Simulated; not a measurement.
# BP (F-43m): Hf_B, q = −1, part 2 of 2

One charge state (−1) of a substitutional impurity in BP (F-43m), run in a cell of 54 host atoms with 1 B taken out and 1 Hf put in.

Plane-wave PAW DFT, r2SCAN; relaxation and single points of a defect supercell at fixed charge in a uniform background.

So far. Step 2 (Relaxing the atoms, r2SCAN): Among the atoms that came to bonding distance: P22–P4 2.47 Å (from 3.21); P22–P20 2.47 Å (from 3.21); P22–P34 2.47 Å (from 3.21).

### 3. Single point

Level of this step: plane-wave PAW DFT, r2SCAN; single point of a charged defect supercell on the structure relaxed with r2SCAN; PAW set soft_1.

This run also reports how far each state near the gap is spread.

qm1.point/input.yaml reads:

```yaml
crystal:
  checkpoint: "../qm1.relax.run"
  host: checkpoint
total_charge: -1
basis:
  ecutwfc: 500
  xc_grid: 2
hamiltonian:
  xc: r2scan
  pseudopotentials: { kind: paw, paw: { folder: soft_1 } }
kpoints:
  mp_grid: { grid: [2, 2, 2], shift: [0.5, 0.5, 0.5] }
scf:
  occupations: { method: fixed }
  max_iter: 60
output:
  forces: true
  eigenvalues: true
  charged_corrections:
    epsilon: 9.31
    static_epsilon: 9.42
    defect_position: [0.666667, 0.333333, 0.666667]
  eigenstates: { localisation: true }
  populations: true
  band_densities: [{ bands: [v1, v1] }, { bands: [c1, c1] }]
  write_density: true
  write_potential: true
  volumetric_format: npy
checkpoint:
  read: "../qm1.relax.run"
  write: "../qm1.point.run"
  compress: false
  write_wavefunctions: false
  write_every: 100000
```

Started as:

```console
$ dft run input.yaml --threads 4 --pin off --max-ram 7536MiB --backend cpu --events-out ev --progress --plain --runs-dir out
```

Numbers of over 12 decimals in the logs are rounded to 6 here.

The log of the run:

```text
[...]
crystal.checkpoint: the structure is that of <dir>, a `relax` run, at its step 11: its result, under r2scan at a charge of -1 e; 54 atoms read, 0 with a starting moment; crystal.structure_sha256 for this input is
[...]
Crystal: 54 atoms, lattice volume = 630.129 Å³
Basis set: ecut = 500 eV, 16049 PW (Γ), exchange–correlation on 144×144×144 points (8 copies of the dense FFT grid, shifted against one another)
Bands: 174, of which v1, the nominal top of the filled ones, is band 120 counted from 1 (119 counted from 0)
Symmetry: 1 space group operations
[...]
k-points: 4 of 8 (time reversal used)
[...]
SCF iter   1: F=—  HF=-40310.913913 eV  |F-HF|=—  |Δ(HF+E_count)|=         —  Δρ=2.08e-6  dr2=2.37e-8  dr2_τ=2.54e-9  ethr=3.12e-11  ⟨swp⟩=3.0  Hψ=1652  notcnv=0
[...]
SCF iter   2: F=-40310.913913 eV  HF=-40310.913913 eV  |F-HF|=1.43e-9  |Δ(HF+E_count)|=   3.39e-9  Δρ=1.33e-6  dr2=9.41e-9  dr2_τ=5.36e-10  ethr=9.87e-12  ⟨swp⟩=10.2  Hψ=3706  notcnv=0
SCF 1 converged in 2 iterations: F = -40310.913913 eV  dr2 = 9.41e-9
[...]
SCF converged after 2 iterations
Free energy (F): -40310.913913 eV
[...]
Internal energy: -40310.913913 eV  (E = F + TS)
E sigma→0 (E₀):  -40310.913913 eV
Fermi energy:    10.827543 eV
[...]
--- Forces (eV/Å), atoms counted from 1 ---
  atom   1  B     -0.00074062    -0.00089120     0.00020982
  atom   2  P     -0.00080895     0.00267523     0.00045250
  [... 2 atoms left out ...]
  atom   5  B      0.00102923     0.00036958    -0.00098286
  [... 3 atoms left out ...]
  atom   9  B     -0.00025805    -0.00131195     0.00013274
  [... 12 atoms left out ...]
  atom  22  P      0.00079505    -0.00152397    -0.00131077
  [... 1 atom left out ...]
  atom  24  P      0.00351956    -0.00055912    -0.00418175
  atom  25  B     -0.00107365    -0.00116031     0.00127682
  [... 2 atoms left out ...]
  atom  28  P      0.00186508    -0.00365603    -0.00114173
  [... 6 atoms left out ...]
  atom  35  B     -0.00068961     0.00063166    -0.00068488
  [... 4 atoms left out ...]
  atom  40  P     -0.00258149    -0.00116999     0.00060378
  [... 6 atoms left out ...]
  atom  47  Hf    -0.00137921    -0.00025390    -0.00073486
  [... 3 atoms left out ...]
  atom  51  B     -0.00289405     0.00001820     0.00015679
  [... 3 atoms left out ...]
  max |Σ_I F_I| component: 3.35e-3 eV/Å
--- Charged-cell corrections in eV (Makov–Payne, q = -1.000 e, ε = 9.310 of the electrons, 9.420 with the ions) ---
[...]
E_corr1          = +0.260537  (monopole, q²α_M/2εL)
  F Makov-Payne    = n/a  (the rows are of the electrons' constant alone; dft place-levels tells what screens the charge)
[...]
--- Band table (eV) ---
[...]
[... further k-points left out ...]
--- Löwdin populations: 54 sites ---
  site symbol       q [e]
     0      B      3.6478
     1      P      4.2844
  [... 2 atoms left out ...]
     4      B      3.6576
  [... 3 atoms left out ...]
     8      B      3.6576
  [... 12 atoms left out ...]
    21      P      4.5598
  [... 1 atom left out ...]
    23      P      4.5828
    24      B      3.6575
  [... 2 atoms left out ...]
    27      P      4.5827
  [... 6 atoms left out ...]
    34      B      3.6575
  [... 4 atoms left out ...]
    39      P      4.5827
  [... 6 atoms left out ...]
    46     Hf     25.5251
  [... 3 atoms left out ...]
    50      B      3.6576
  [... 3 atoms left out ...]
  spilling = 0.008617 (of n_electrons = 240.000000)
--- Band densities, each state counted as filled ---
  window                                       electrons  max residual (eV)  cut levels
  bands: [v1, v1]                               2.000000             3.4e-9           0
  bands: [c1, c1]                               2.000000             1.2e-4           1
```

Run time: 50 s. Hardware: 4 threads of Arm Neoverse N1, shared host; peak memory 2.8 GiB; 3.3 min of CPU time.

From eigenstates.tsv, first k-point; energies on the run's zero. The participation number counts the atoms that a state is spread over, of 54; bands count from 0.

```csv
spin,band,energy (eV),occupation,participation,largest share on,share
both,114,9.021,2.00,36.1,P24,0.09
both,115,9.021,2.00,36.1,P40,0.09
both,116,9.385,2.00,13.2,P22,0.23
both,117,9.640,2.00,28.7,Hf47,0.10
both,118,9.640,2.00,28.7,Hf47,0.10
both,119,10.588,2.00,11.9,Hf47,0.24
both,120,11.072,0.00,10.8,Hf47,0.28
both,121,11.073,0.00,10.8,Hf47,0.28
both,122,11.797,0.00,46.8,Hf47,0.04
both,123,11.798,0.00,46.8,Hf47,0.04
both,124,11.879,0.00,47.4,P48,0.03
```

Under r2SCAN at the first k-point of a 2×2×2 shifted mesh, the highest filled state is spread over 12 of 54 atoms, and the lowest empty one, 0.48 eV above it, is spread over 11 of 54 atoms.

Valence electrons by atom (Löwdin), nearest atoms first, with the excess over far atoms of the same element, which can also hold differences between inequivalent host sites (the log counts sites from 0):

```
atom  distance from the centre (Å)  electrons  excess
Hf47                          0.72     25.525       -
 P28                          2.08      4.583   0.289
 P40                          2.08      4.583   0.289
 P24                          2.08      4.583   0.289
 P22                          3.00      4.560   0.266
 B51                          3.23      3.658   0.007
  B9                          3.23      3.658   0.007
 B35                          3.23      3.658   0.007
```

Smooth density of the highest filled band in the ac plane at fractional y = 0.333, through the centre, with atoms of B and Hf within 0.45 Å of it.

Ten steps, logarithmic in the rise over the least value, from '0' (0.00 Å⁻³) to '9' (0.13 Å⁻³), each cell a mean:
```
233211111122212355531100012
111122221111000134432100001
001234420001112321121111000
001245531123333454210011100
111235542244554456531001111
222234543355666567654201111
443223454455678768875410232
454321344566557779987531245
434321134565424678987653145
422332133454335787776554135
321122233333335675786444213
210012222212334443677532101
110001111111233323566542011
221000011101122345565542012
321000001111112456665432012
222100000111112356554321011
111100000011122334443211111
100111100000122223455443321
000123210000012211245555421
000123210000012221123444420
211112210000001233222333211
432111001111000124432211123
543210001222112223542110013
454210011233212444443100012
```
Columns run along a (9.6 Å), rows up along c (9.6 Å). Atoms in or near the plane, at fractional coordinates: B at (0.00, 0.00), B at (0.00, 0.33), B at (0.00, 0.67), B at (0.33, 0.00), B at (0.33, 0.33), B at (0.32, 0.67), B at (0.67, 0.00), B at (0.67, 0.32), Hf at (0.64, 0.64).

Smooth density of the lowest empty band in the ac plane at fractional y = 0.333, through the centre, with atoms of B and Hf within 0.45 Å of it.

Ten steps, logarithmic in the rise over the least value, from '_' (0.03 × 1e-2 Å⁻³) to '@' (8.58 × 1e-2 Å⁻³), each cell a mean:
```
==++++--::__..::::==****++==::--++**++--::..__......::
--++++--::..::--::--========--..::======::............
::----::::------::......::--====::..::::::............
........::==++==::..::--====++++==--..__________....__
________::==++++--::--++**##****++==--::..______....__
....____..--++++==--==**##%%%%##**++++==::..____::::..
::::::..__..==++++==++**##%%@@@@%%%%##++==::____--==--
------::::__..--==++******##%%@@@@@@@@##++==::__--++++
++--------::::--==++**++++==**%%%%@@@@%%**==--::::==**
++==::::--------==++++==--==**%%@@%%@@%%##++====::--==
----::::::----------------==++##%%##@@@@%%**++++==::::
::::::....::::::::..::::----====++++##@@@@##**==------
==::....____......____..::--------==**##%%##++----==++
++==::..______............::::--==++********==::::++**
**++--....__....::::::..__..::==++****++++==--..::++**
====--::..........::::..__..::--++**++++==--..__..--==
::::::..::::........::::....::--======++====--::::--::
........::::..............::------::--++++++++==--::::
____....::::::........____..------....--==++++==--::..
____....::::::::::....____..::----::....::------::....
::........::::::::......__....::----::..__....::::----
--::............::::::......::::::----::..__..::--====
====::....____..::--====::..::--------::..____::--++++
======::..__....::==****==::::==++++----..____..::====
```
Columns run along a (9.6 Å), rows up along c (9.6 Å). Atoms in or near the plane, at fractional coordinates: B at (0.00, 0.00), B at (0.00, 0.33), B at (0.00, 0.67), B at (0.33, 0.00), B at (0.33, 0.33), B at (0.32, 0.67), B at (0.67, 0.00), B at (0.67, 0.32), Hf at (0.64, 0.64).

Electrostatic potential energy in the ac plane at fractional y = 0.333, through the centre, with atoms of B and Hf within 0.45 Å of it. With pseudopotentials it is smooth inside the atoms' cores, unlike the true potential.

Values in eV, 13 rows by 16 columns, each cell a mean:
```
-20  -4   0  -8  -2 -16 -11   3  -9  -3 -11 -19   2  -4  -5  -5
  8   9   4 -16 -12   6   9   8  -5 -12   4   9   9  -2 -20  -4
  9  12  12   6   0   7  11  10   7   5   9  12  12  11   4   2
-11   9  11   8 -16 -17   5   8  -4 -12  -2  10  12  12   5 -19
-28  -4   3   0  -7 -27 -10   8  -6 -20 -18  -7   9   6   3 -13
  3   6  -1 -21  -8   4   4   7   5 -10 -19 -16   4   0 -17  -4
  8  12  10  -1  -3   7  10   6   5   7   3   2   7   9  -1  -2
  0  11  12   9  -4  -4   9  10   8   3  -3   6  11  11   7  -7
-29  -2   7   6 -12 -31 -11   8   7   0 -28 -22   5   7   5 -21
 -9  -1  -1 -16  -4  -6  -5   3 -13  -9  -4 -13   1  -7 -15  -1
  9  11   7  -9 -10   6  11   9  -4 -15   1  10  10   4 -12  -4
  7  12  12   8   1   4  11  12  10   3   2  10  12  12   6   0
-22   4  10   8 -15 -27  -4   9   9  -2 -27 -13   8  10   5 -24
```
Columns run along a (9.6 Å; values clipped at the 3rd and 97th percentile), rows up along c (9.6 Å). Atoms in or near the plane, at fractional coordinates: B at (0.00, 0.00), B at (0.00, 0.33), B at (0.00, 0.67), B at (0.33, 0.00), B at (0.33, 0.33), B at (0.32, 0.67), B at (0.67, 0.00), B at (0.67, 0.32), Hf at (0.64, 0.64).

From the caveats of place-levels on the r2SCAN run of this state at a 2×2×2 shifted mesh, each cut to its opening words:

- charge −1: it parts from the run at its places by a charge that spreads by about 1.5 Å along one vector (1.4 Å or more is wide), by its potential at epsilon 9.31, taken [...]

### 4. Outcome

* charge: −1
* total moment: none, the run has no spin polarisation
* energy gained in the first finished relaxation of this state as set up: 10.76 eV, from the randomly displaced start
* largest displacement from the ideal sites: 1.04 Å
* neighbours of Hf47: P 2.28, P 2.43, P 2.43, P 2.43, B 2.71, B 2.71, B 2.71 Å
* move of Hf47 off its site: 0.72 Å
* highest filled state at the first k-point: spread over 12 of 54 atoms
* lowest empty state at the first k-point: 0.48 eV above it, spread over 11 of 54 atoms

**Reading.** At charge −1 the cell relaxes by 10.76 eV from its start (a figure that depends in part on that start) in its first finished relaxation; after the last one (r2SCAN) atoms stand up to 1.04 Å from the ideal sites; at the first k-point the highest filled state is spread over 12 of 54 atoms and the lowest empty one lies 0.48 eV above it. place-levels (r2SCAN) holds charge −1 at 0 μB (lowest) and 2 μB (0.75 eV over the lowest), and puts (0/−1) at 1.29 eV above the valence top, with a gap of 1.41 eV. The energy fell by 10.763 eV from the randomly displaced start; against the sites as typed, P22 ends farthest off, by 1.04 Å. Hf47 ends 0.72 Å from where it was put, so the defect's name tells the start alone. Against a neutral run at the same places, place-levels reads the difference in charge as wide (1.52 Å where it is widest against the cell, wide from 1.36 Å); the carrier so read can be that of either run. Keep in mind: r2SCAN makes the gap too small and tends to spread out bound carriers; spin–orbit coupling, which can matter with heavy atoms, is left out.

[Logs are printed without paths, hosts, clocks, repeated set-up lines and the standing remarks that a program may print on its own settings, such as how far it seeks lower states.]

[Hosts, paths, dates, database ids (printed as entryN), source tags and the programs' standing remarks are cut or masked in the printed files.]

[A defect's name tells the site on which it was built; relaxed atoms can leave that site.]

[For some hosts the program warned that the k-mesh of the response run may be too coarse for force constants and the static dielectric constant; such warnings are not shown here.]
